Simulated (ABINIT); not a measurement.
# Ag (Silver): vibrational entropy S against temperature, fitted and tested on a withheld row

System: Ag (Silver), 1 Ag in the cell, space group Fm-3m. Cell as run: a = 2.830, b = 2.830, c = 2.830 Å, angles 60.0, 60.0, 60.0°, 1 atoms. From the study “Ag (Silver): electron-phonon coupling”.

Method: DFT LDA, scalar-relativistic, plane waves, PseudoDojo norm-conserving pseudopotentials (ABINIT 10.8.3). Settings shared by all rows: cutoff 39 Ha, 12×12×12 k-mesh, nonlocal form Legendre, Gaussian occupations, smearing width 0.01 Ha, 4×4×4 q-mesh, DOS mesh 19×19×19. These meshes don't fix the electron-phonon coupling of Ag (Silver): λ on the q mesh runs from 0.075 to 0.17 with the way of summing, weak coupling throughout. The base run prints -0.74 GPa, mostly the error of a finite basis; the relaxation, with a smoothed and higher cutoff, had brought the cell to rest. These are harmonic frequencies at zero temperature: anharmonic shifts and linewidths and thermal expansion are left out.

Harmonic thermodynamic functions per atom, summed over the density of states scaled to three modes an atom; melting is ignored.

The table, with one value held back:

| temperature (K) | vibrational entropy S (J/mol-atom/K) |
| --- | --- |
| 0 | 0.00 |
| 50 | 5.11 |
| 100 | 15.70 |
| 200 | 30.71 |
| 300 | 40.36 |
| 400 | 47.37 |
| 500 | 52.86 |
| 600 | ? |
| 700 | 61.19 |
| 800 | 64.50 |
| 900 | 67.43 |
| 1000 | 70.05 |

Q: What vibrational entropy S should the row at temperature = 600 K hold? Fit a suitable law to the other rows.

**Law.** At high temperature the harmonic entropy is S = 3R [ln(T/θ₀) + 1] + b/T², with kθ₀ the geometric mean of ħω, so S − 3R ln T is a straight line in 1/T² (3R = 24.943 J/(mol K), T in K). Only rows from 300 K up are used. In symbols, S − 3R ln T = c0 + c1 (10⁴/T²), with vibrational entropy S in J/mol-atom/K.

**Fit.** Least squares on 7 rows: the means are 0.0388556 for 10⁴/T² and -102.156 for S − 3R ln T; the sums about the means are Sxx = 0.00819644 and Sxy = 0.0276534. So c1 = Sxy/Sxx = 3.3738 and c0 = -102.156 − c1 × 0.0388556 = -102.287.

| temperature (K) | 10⁴/T² | S − 3R ln T | computed | fit | computed − fit |
| --- | --- | --- | --- | --- | --- |
| 300 | 0.11111 | -101.9117 | 40.36 | 40.360 | 0.000 |
| 400 | 0.0625 | -102.0775 | 47.37 | 47.371 | -0.001 |
| 500 | 0.04 | -102.1535 | 52.86 | 52.861 | -0.001 |
| 700 | 0.020408 | -102.2162 | 61.19 | 61.188 | 0.002 |
| 800 | 0.015625 | -102.2369 | 64.50 | 64.503 | -0.003 |
| 900 | 0.012346 | -102.2449 | 67.43 | 67.430 | 0.000 |
| 1000 | 0.01 | -102.2529 | 70.05 | 70.050 | 0.000 |

The intercept is 3R (1 − ln θ₀), so θ₀ = exp(1 − c0/3R) = 164 K, or 114 cm⁻¹.

**Prediction.** At temperature = 600 K, 10⁴/T² = 0.027778, the fit gives S − 3R ln T = -102.1933, so the law predicts 57.368 J/mol-atom/K. The computed value is 57.37 J/mol-atom/K, within one unit of its last digit of the prediction. The row lies between fitted rows, so this is an interpolation.

Measured cost of this study's runs, whether or not they are used above (ABINIT, LDA, Ag, 1 atom, k-mesh 12×12×12, cutoff 39 Ha), on shared hosts:

| run | q-mesh | hardware | wall time |
| --- | --- | --- | --- |
| single point | – | 16 MPI ranks of Arm Neoverse V2 | 3.4 s |
| phonons by linear response | 4×4×4 | 16 MPI ranks of Arm Neoverse V2 | 8 min |
| phonon density of states | 4×4×4 | 1 thread of Arm Neoverse V2 | 0.64 s |

Each time is that of one step. Some steps read the files of earlier runs, which need not all be listed here.

[Hosts, paths, dates, database ids (printed as entryN), source tags and the programs' standing remarks are cut or masked in the printed files.]
